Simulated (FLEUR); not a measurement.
## MnSb: a list in the functional

Two starts of MnSb are run at each set of the functional. What moves?

Main program and level: FLEUR MaX-R8.1; several functionals; all-electron FLAPW, Dirac cores, scalar-relativistic bands.

The database entry behind the starting cell differs from later determinations by our own check (a about 0.5 % long), so it need not match the best structure at ambient conditions.

## 1. Starting point

The structure is hexagonal, space group P6_3/mmc (No. 194). The conventional cell has a = 4.150 Å, b = 4.150 Å, c = 5.780 Å, α = 90.00°, β = 90.00°, γ = 120.00°. Nearest to Mn lie 6 Sb at 2.80 Å and 2 Mn at 2.89 Å. Sb has 6 Mn at 2.80 Å nearest. Farther neighbours are not listed.

Coordinates:

```cif
data_structure
_symmetry_space_group_name_H-M 'P6_3/mmc'
_symmetry_Int_Tables_number 194
_cell_length_a 4.1500
_cell_length_b 4.1500
_cell_length_c 5.7800
_cell_angle_alpha 90.000
_cell_angle_beta 90.000
_cell_angle_gamma 120.000
_cell_volume 86.21
loop_
_atom_site_label
_atom_site_type_symbol
_atom_site_symmetry_multiplicity
_atom_site_Wyckoff_symbol
_atom_site_fract_x
_atom_site_fract_y
_atom_site_fract_z
_atom_site_occupancy
Mn1 Mn 2 a 0.00000 0.00000 0.00000 1
Sb1 Sb 2 c 0.33333 0.66667 0.25000 1
```

## 2. Set 1 (LDA (VWN)), start ferro ++

Each set takes another functional on the same cell and mesh.

inpgen writes inp.xml from crystal.txt; cutoffs, mixing, functional, smearing and local orbitals are then set in the file. The k list default-1 (kpts.xml, not shown) is a Γ-centred 8×8×8 mesh; where the ranks do not divide the number of points, some are split in two of half the weight.

File inp.xml:

```
<?xml version="1.0" encoding="UTF-8" standalone="no"?>
<fleurInput fleurInputVersion="0.39">
   <comment>
      MnSb
   </comment>
   <calculationSetup>
      <cutoffs Kmax="3.6" Gmax="10.8" GmaxXC="10.8" numbands="0"/>
      <scfLoop itmax="90" minDistance="0.00002" maxIterBroyd="15" imix="Anderson" alpha="0.05" precondParam="0.0" spinf="2.0" sdNocoIR="T"/>
      <coreElectrons ctail="T" frcor="F" kcrel="0" coretail_lmax="0"/>
      <xcFunctional name="vwn" relativisticCorrections="F"/>
      <magnetism jspins="2"/>
      <soc l_soc="F" theta="0.0" phi="0.0" spav="F"/>
      <expertModes spex="0" secvar="F"/>
      <geometryOptimization l_f="F" forcealpha="1.0" forcemix="BFGS" epsdisp="0.00001" epsforce="0.00001"/>
      <ldaU l_linMix="F" mixParam="0.05" spinf="1.0"/>
   </calculationSetup>
   <cell>
      <bzIntegration valenceElectrons="60.0" mode="hist" fermiSmearingEnergy="0.00293995">
         <kPointListSelection listName="default-1"/>
         <xi:include xmlns:xi="http://www.w3.org/2001/XInclude" href="kpts.xml"> </xi:include>
      </bzIntegration>
      <xi:include xmlns:xi="http://www.w3.org/2001/XInclude" href="sym.xml"> </xi:include>
      <bulkLattice scale="1.0">
         <bravaisMatrix>
            <row-1>    7.8423634170900005     0.0000000000000000     0.0000000000000000</row-1>
            <row-2>   -3.9211817085450003     6.7916859448994336     0.0000000000000000</row-2>
            <row-3>    0.0000000000000000     0.0000000000000000    10.9226170001879996</row-3>
         </bravaisMatrix>
      </bulkLattice>
   </cell>
   <atomSpecies>
      <species name="Manganese 3.500" element="Mn" atomicNumber="25">
         <mtSphere radius="2.58" gridPoints="853" logIncrement="0.014"/>
         <atomicCutoffs lmax="10" lnonsphr="8"/>
         <electronConfig flipSpins="F">
            <coreConfig>(1s1/2) (2s1/2) (2p1/2) (2p3/2)</coreConfig>
            <valenceConfig>(3s1/2) (3p1/2) (3p3/2) (4s1/2) (3d3/2) (3d5/2)</valenceConfig>
            <stateOccupation state="(3d3/2)" spinUp="1.25" spinDown="0.75"/>
            <stateOccupation state="(3d5/2)" spinUp="3.0" spinDown="0.0"/>
         </electronConfig>
         <energyParameters s="4" p="4" d="3" f="4"/>
         <lo type="SCLO" l="0" n="3" eDeriv="0"/>
         <lo type="SCLO" l="1" n="3" eDeriv="0"/>
      </species>
      <species name="Antimony (Sb)" element="Sb" atomicNumber="51">
         <mtSphere radius="2.58" gridPoints="853" logIncrement="0.015"/>
         <atomicCutoffs lmax="10" lnonsphr="8"/>
         <electronConfig flipSpins="F">
            <coreConfig>(1s1/2) (2s1/2) (2p1/2) (2p3/2) (3s1/2) (3p1/2) (3p3/2) (4s1/2) (3d3/2) (3d5/2) (4p1/2) (4p3/2)</coreConfig>
            <valenceConfig>(5s1/2) (4d3/2) (4d5/2) (5p1/2) (5p3/2)</valenceConfig>
            <stateOccupation state="(5p1/2)" spinUp="0.500000" spinDown="0.500000"/>
            <stateOccupation state="(5p3/2)" spinUp="1.000000" spinDown="1.000000"/>
         </electronConfig>
         <energyParameters s="5" p="5" d="5" f="4"/>
         <lo type="SCLO" l="2" n="4" eDeriv="0"/>
      </species>
   </atomSpecies>
   <atomGroups>
      <atomGroup species="Manganese 3.500">
         <relPos label="                   1">.0000000000 .0000000000 .0000000000</relPos>
         <relPos label="                   2">.0000000000 .0000000000 1.000/2.000</relPos>
         <force calculate="T" relaxXYZ="TTT"/>
      </atomGroup>
      <atomGroup species="Antimony (Sb)">
         <relPos label="                   3">1.000/3.000 -1.000/3.000 1.000/4.000</relPos>
         <relPos label="                   4">-1.000/3.000 1.000/3.000 -1.000/4.000</relPos>
         <force calculate="T" relaxXYZ="TTT"/>
      </atomGroup>
   </atomGroups>
   <output dos="F" band="F" slice="F">
      <bandDOS minEnergy="-.5*Htr" maxEnergy="0.5*Htr" sigma="0.015" storeEVData="T"/>
      <plotting iplot="0" polar="F">
         <plot TwoD="T" vec1="  1.0  0.0  0.0" vec2="  0.0  1.0  0.0" vec3="  0.0  0.0  1.0" zero="  0.0  0.0  0.0" file="plot"/>
      </plotting>
      <moessbauerParams electricFieldGradient="F" isomerShift="F" coreHyperfine="F" valenceHyperfine="F"/>
   </output>
</fleurInput>
```

File crystal.txt:

```
MnSb
&input film=F cartesian=F /
4.15000000000  0.00000000000  0.00000000000
-2.07500000000  3.59400542570  0.00000000000
0.00000000000  0.00000000000  5.78000000000
1.8897261246
1.0 1.0 1.0

4
25 0.00000000000  0.00000000000  0.00000000000 : 3.500
25 0.00000000000  0.00000000000  0.50000000000 : 3.500
51 0.33333333333  0.66666666667  0.25000000000
51 0.66666666667  0.33333333333  0.75000000000

&kpt div1=8 div2=8 div3=8 gamma=T /
```

Command:

```
> OMP_NUM_THREADS=1 inpgen -f crystal.txt > inpgen.log  # inp.xml is then edited as shown
> OMP_NUM_THREADS=1 mpirun -n 8 fleur_MPI > fleur.log
```

Output:

```text
Welcome to FLEUR        (www.flapw.de)
      MaX-Release 8.1          (www.max-centre.eu)

 ========== k-point set info ==========
 Selected k-point list: default-1
 k-point list type: mesh
 0 x 0 x 0
 Number of k points: 56

 ------------Calculation Setup---------------------------
 Number of MPI-tasks      :            8
 Number of PE/node        :            8
 Number of OMP-threads    :            1
 k-points in parallel     :            8
 pe's per k-point         :            1
 No of k-point loops      :            7
 Eigenvalue solver        :       lapack
 Number of basis functions:          511
 Approximate size of matrices (H+S) per k-point:         0.004 GB
 --------------------------------------------------------
 Iteration:     1   Distance:       9.58810455 me/bohr^3
 Iteration:     2   Distance:       6.49101958 me/bohr^3
 Iteration:     3   Distance:       4.27453839 me/bohr^3
 Iteration:     4   Distance:       2.97151385 me/bohr^3
 Iteration:     5   Distance:       1.40081172 me/bohr^3
 Iteration:     6   Distance:       0.75274299 me/bohr^3
 Iteration:     7   Distance:       0.31630191 me/bohr^3
 Iteration:     8   Distance:       0.11462336 me/bohr^3
 Iteration:     9   Distance:       0.08717931 me/bohr^3
 Iteration:    10   Distance:       0.02160972 me/bohr^3
 Iteration:    11   Distance:       0.01883166 me/bohr^3
 Iteration:    12   Distance:       0.00686431 me/bohr^3
 Iteration:    13   Distance:       0.00471394 me/bohr^3
 Iteration:    14   Distance:       0.00277307 me/bohr^3
 Iteration:    15   Distance:       0.00122732 me/bohr^3
 Iteration:    16   Distance:       0.00118314 me/bohr^3
 Iteration:    17   Distance:       0.00103594 me/bohr^3
 Iteration:    18   Distance:       0.00011101 me/bohr^3
 Iteration:    19   Distance:       0.00003965 me/bohr^3
 Iteration:    20   Distance:       0.00000891 me/bohr^3

 ********************************************************************
 Run finished successfully
 Stop message:
   all done
 ********************************************************************

--- out.xml (last complete iteration) ---
<iteration numberForCurrentRun="   20" overallNumber="   20">
         [... left out ...]
         <bandgap value="0.0019542992" units="eV"/>
         <sumValenceSingleParticleEnergies value="-40.6806677465" units="Htr"/>
         <FermiEnergy value="0.2694295596" units="Htr"/>
         <valenceDensity>
            <mtCharges spin="1">
               <mtCharge atomType="1" total="8.7547372" s="1.2204441" p="3.2145137" d="4.3059235" f="0.0112756"/>
               <mtCharge atomType="2" total="6.4512374" s="0.6769130" p="0.7416745" d="5.0159043" f="0.0132230"/>
            </mtCharges>
            <mtCharges spin="2">
               <mtCharge atomType="1" total="5.3985554" s="1.1796643" p="3.1892834" d="1.0164911" f="0.0106344"/>
               <mtCharge atomType="2" total="6.5763589" s="0.6669663" p="0.8990879" d="5.0029550" f="0.0060034"/>
            </mtCharges>
            <spinDependentCharge spin="1" total="33.2560526" interstitial="2.8441034" mtSpheres="30.4119492"/>
            <spinDependentCharge spin="2" total="26.7439474" interstitial="2.7941187" mtSpheres="23.9498287"/>
            <totalCharge value="59.9999999999"/>
         </valenceDensity>
         [... left out ...]
         <magneticMomentsInMTSpheres units="muBohr">
            <globalMagMoment atomType="1" vec="0.00000   0.00000   3.35618"/>
            <localMagMoment atomType="1" vec="0.00000   0.00000   3.35618"/>
            <globalMagMoment atomType="2" vec="0.00000   0.00000  -0.12512"/>
            <localMagMoment atomType="2" vec="0.00000   0.00000  -0.12512"/>
         </magneticMomentsInMTSpheres>
         [... left out ...]
         <totalEnergy value="   -15269.4769990262" units="Htr">
            <sumOfEigenvalues value="    -9185.6241854111">
               <coreElectrons value="-9144.9435176646"/>
               <valenceElectrons value="-40.6806677465"/>
            </sumOfEigenvalues>
            <densityCoulombPotentialIntegral value="-24623.4400699477"/>
            <densityEffectivePotentialIntegral value="-25194.5372806701"/>
            <chargeDenXCDenIntegral value="-430.8331726590"/>
            <FockExchangeEnergyValence value="0.0000000000"/>
            <FockExchangeEnergyCore value="0.0000000000"/>
         [... left out ...]
            <tkbTimesEntropy value="0.0020071552"/>
            <freeEnergy value="-15269.4790061814"/>
            <extrapolationTo0K value="-15269.4780026038"/>
         </totalEnergy>
         <densityConvergence units="me/bohr^3">
            <chargeDensity spin="1" distance="0.0000049701"/>
            <chargeDensity spin="2" distance="0.0000050363"/>
            <overallChargeDensity distance="0.0000045580"/>
            <spinDensity distance="0.0000089083"/>
         </densityConvergence>
      </iteration>
```

It took 37 s on 8 MPI ranks of Arm Neoverse V2, shared host; peak memory 0.52 GiB; 4.9 min of CPU time.

Spin moment in the muffin-tin sphere by atom:

| atom | spin moment in the muffin-tin sphere (μB) |
| --- | --- |
| Mn1 | 3.36 |
| Mn2 | 3.36 |
| Sb3 | -0.13 |
| Sb4 | -0.13 |

This step gave:

```yaml
free_energy: -415503.6910 eV
program_s_band_gap_on_this_mesh_in_a_metal_only_a_level_spacing: 0.001954 eV
magnetization: 6.512 μB
final_state: ferromagnetic, with opposed induced moments
```

After 20 cycles the largest moment stands at 3.36 μB.

## 3. Set 1 (LDA (VWN)), start antiferro +-

The second start gives the energy difference between the two end states, the quantity that is followed from set to set.

inp.xml, as its differences from that of step 2:

```diff
@@ -44,2 +44,15 @@
       </species>
+      <species name="Manganese -3.500" element="Mn" atomicNumber="25">
+         <mtSphere radius="2.58" gridPoints="853" logIncrement="0.014"/>
+         <atomicCutoffs lmax="10" lnonsphr="8"/>
+         <electronConfig flipSpins="F">
+            <coreConfig>(1s1/2) (2s1/2) (2p1/2) (2p3/2)</coreConfig>
+            <valenceConfig>(3s1/2) (3p1/2) (3p3/2) (4s1/2) (3d3/2) (3d5/2)</valenceConfig>
+            <stateOccupation state="(3d3/2)" spinUp="0.75" spinDown="1.25"/>
+            <stateOccupation state="(3d5/2)" spinUp="0.0" spinDown="3.0"/>
+         </electronConfig>
+         <energyParameters s="4" p="4" d="3" f="4"/>
+         <lo type="SCLO" l="0" n="3" eDeriv="0"/>
+         <lo type="SCLO" l="1" n="3" eDeriv="0"/>
+      </species>
       <species name="Antimony (Sb)" element="Sb" atomicNumber="51">
@@ -60,2 +73,5 @@
          <relPos label="                   1">.0000000000 .0000000000 .0000000000</relPos>
+         <force calculate="T" relaxXYZ="TTT"/>
+      </atomGroup>
+      <atomGroup species="Manganese -3.500">
          <relPos label="                   2">.0000000000 .0000000000 1.000/2.000</relPos>
```

crystal.txt, as its differences from that of step 2:

```diff
@@ -10,3 +10,3 @@
 25 0.00000000000  0.00000000000  0.00000000000 : 3.500
-25 0.00000000000  0.00000000000  0.50000000000 : 3.500
+25 0.00000000000  0.00000000000  0.50000000000 : -3.500
 51 0.33333333333  0.66666666667  0.25000000000
```

Output:

```text
[banner, memory and clock lines left out]
Welcome to FLEUR        (www.flapw.de)
      MaX-Release 8.1          (www.max-centre.eu)

 ========== k-point set info ==========
 Selected k-point list: default-1
 k-point list type: mesh
 0 x 0 x 0
 Number of k points: 72

 [... set-up left out ...]
 Iteration:     1   Distance:       9.64436356 me/bohr^3
 Iteration:     2   Distance:       6.34527884 me/bohr^3
 Iteration:     3   Distance:       4.43071211 me/bohr^3
 Iteration:     4   Distance:       2.99572448 me/bohr^3
 Iteration:     5   Distance:       1.44592703 me/bohr^3
 Iteration:     6   Distance:       0.72464867 me/bohr^3
 Iteration:     7   Distance:       0.38663628 me/bohr^3
 Iteration:     8   Distance:       0.26544143 me/bohr^3
[... lines left out ...]
 Iteration:    15   Distance:       0.00036400 me/bohr^3
 Iteration:    16   Distance:       0.00028657 me/bohr^3
 Iteration:    17   Distance:       0.00023265 me/bohr^3
 Iteration:    18   Distance:       0.00013098 me/bohr^3
 Iteration:    19   Distance:       0.00005203 me/bohr^3
 Iteration:    20   Distance:       0.00001674 me/bohr^3

 ********************************************************************
 Run finished successfully
 Stop message:
   all done
 ********************************************************************

--- out.xml (last complete iteration) ---
<iteration numberForCurrentRun="   20" overallNumber="   20">
         [... left out ...]
         <bandgap value="0.0051968345" units="eV"/>
         <sumValenceSingleParticleEnergies value="-40.6993104992" units="Htr"/>
         <FermiEnergy value="0.2682434875" units="Htr"/>
         [... left out ...]
         <magneticMomentsInMTSpheres units="muBohr">
            <globalMagMoment atomType="1" vec="0.00000   0.00000   3.28263"/>
            <globalMagMoment atomType="2" vec="0.00000   0.00000  -3.28263"/>
            <globalMagMoment atomType="3" vec="0.00000   0.00000   0.00000"/>
         </magneticMomentsInMTSpheres>
         [... left out ...]
         <totalEnergy value="   -15269.4683558929" units="Htr">
            <sumOfEigenvalues value="    -9185.7019946925">
               <coreElectrons value="-9145.0026841934"/>
               <valenceElectrons value="-40.6993104992"/>
            </sumOfEigenvalues>
         [... left out ...]
            <freeEnergy value="-15269.4716313339"/>
            <extrapolationTo0K value="-15269.4699936134"/>
         </totalEnergy>
         <densityConvergence units="me/bohr^3">
            <chargeDensity spin="1" distance="0.0000108604"/>
            <chargeDensity spin="2" distance="0.0000094143"/>
            <overallChargeDensity distance="0.0000115236"/>
            <spinDensity distance="0.0000167439"/>
         </densityConvergence>
      </iteration>
```

The job ended after 50 s (8 MPI ranks; peak memory 0.64 GiB).

Spin moment in the muffin-tin sphere by atom:

| atom | spin moment in the muffin-tin sphere (μB) |
| --- | --- |
| Mn1 | 3.28 |
| Mn2 | -3.28 |
| Sb3 | 0.00 |
| Sb4 | 0.00 |

Numbers from this step:

```
free energy                                                       : -415503.4903 eV
program's band gap on this mesh (in a metal only a level spacing) : 0.005197 eV
magnetization                                                     : 0 μB
final state                                                       : antiferromagnetic
```

This start lies +100.3 meV a seeded atom from the first; its largest moment is 3.28 μB.

## 4. Set 2 (PBE), start ferro ++

inp.xml, as its differences from that of step 3:

```diff
@@ -9,3 +9,3 @@
       <coreElectrons ctail="T" frcor="F" kcrel="0" coretail_lmax="0"/>
-      <xcFunctional name="vwn" relativisticCorrections="F"/>
+      <xcFunctional name="pbe" relativisticCorrections="F"/>
       <magnetism jspins="2"/>
@@ -44,15 +44,2 @@
       </species>
-      <species name="Manganese -3.500" element="Mn" atomicNumber="25">
-         <mtSphere radius="2.58" gridPoints="853" logIncrement="0.014"/>
-         <atomicCutoffs lmax="10" lnonsphr="8"/>
-         <electronConfig flipSpins="F">
-            <coreConfig>(1s1/2) (2s1/2) (2p1/2) (2p3/2)</coreConfig>
-            <valenceConfig>(3s1/2) (3p1/2) (3p3/2) (4s1/2) (3d3/2) (3d5/2)</valenceConfig>
-            <stateOccupation state="(3d3/2)" spinUp="0.75" spinDown="1.25"/>
-            <stateOccupation state="(3d5/2)" spinUp="0.0" spinDown="3.0"/>
-         </electronConfig>
-         <energyParameters s="4" p="4" d="3" f="4"/>
-         <lo type="SCLO" l="0" n="3" eDeriv="0"/>
-         <lo type="SCLO" l="1" n="3" eDeriv="0"/>
-      </species>
       <species name="Antimony (Sb)" element="Sb" atomicNumber="51">
@@ -73,5 +60,2 @@
          <relPos label="                   1">.0000000000 .0000000000 .0000000000</relPos>
-         <force calculate="T" relaxXYZ="TTT"/>
-      </atomGroup>
-      <atomGroup species="Manganese -3.500">
          <relPos label="                   2">.0000000000 .0000000000 1.000/2.000</relPos>
```

crystal.txt, as its differences from that of step 3:

```diff
@@ -10,3 +10,3 @@
 25 0.00000000000  0.00000000000  0.00000000000 : 3.500
-25 0.00000000000  0.00000000000  0.50000000000 : -3.500
+25 0.00000000000  0.00000000000  0.50000000000 : 3.500
 51 0.33333333333  0.66666666667  0.25000000000
```

Output:

```text
[banner, memory and clock lines left out]
Welcome to FLEUR        (www.flapw.de)
      MaX-Release 8.1          (www.max-centre.eu)

 ========== k-point set info ==========
 Selected k-point list: default-1
 k-point list type: mesh
 0 x 0 x 0
 Number of k points: 56

 [... set-up left out ...]
 Iteration:     1   Distance:       9.07225294 me/bohr^3
 Iteration:     2   Distance:       6.32459061 me/bohr^3
 Iteration:     3   Distance:       4.32320108 me/bohr^3
 Iteration:     4   Distance:       2.78329918 me/bohr^3
 Iteration:     5   Distance:       2.04060502 me/bohr^3
[...]
<sumOfEigenvalues value="    -9194.0517339479">
               <coreElectrons value="-9153.7396547377"/>
               <valenceElectrons value="-40.3120792102"/>
            </sumOfEigenvalues>
         [... left out ...]
            <freeEnergy value="-15284.5996641192"/>
            <extrapolationTo0K value="-15284.5988057550"/>
         </totalEnergy>
         <densityConvergence units="me/bohr^3">
            <chargeDensity spin="1" distance="0.0000111209"/>
            <chargeDensity spin="2" distance="0.0000133602"/>
            <overallChargeDensity distance="0.0000174530"/>
            <spinDensity distance="0.0000173128"/>
         </densityConvergence>
      </iteration>
```

Wall time 40 s (8 MPI ranks); peak memory 0.52 GiB.

This step gave:

```yaml
free_energy: -415915.1451 eV
program_s_band_gap_on_this_mesh_in_a_metal_only_a_level_spacing: 0.01914 eV
magnetization: 6.701 μB
final_state: ferromagnetic, with opposed induced moments
largest_moment: 3.493 μB
```

The largest moment moves by +0.14 μB from set 1, at 1.1 times its CPU time.

(Part 1 of 3 ends here.)

[Logs and program files are shortened in this print: banners, set-up blocks, solver, clock and traceback lines can be left out without a mark of their own.]

[Logs are printed without paths, hosts, clocks, repeated set-up lines and the standing remarks that a program may print on its own settings, such as how far it seeks lower states.]

[Hosts, paths, dates, database ids (printed as entryN), source tags and the programs' standing remarks are cut or masked in the printed files.]

[Where a cell is said to come from a database of computed structures, the database is the Materials Project.]
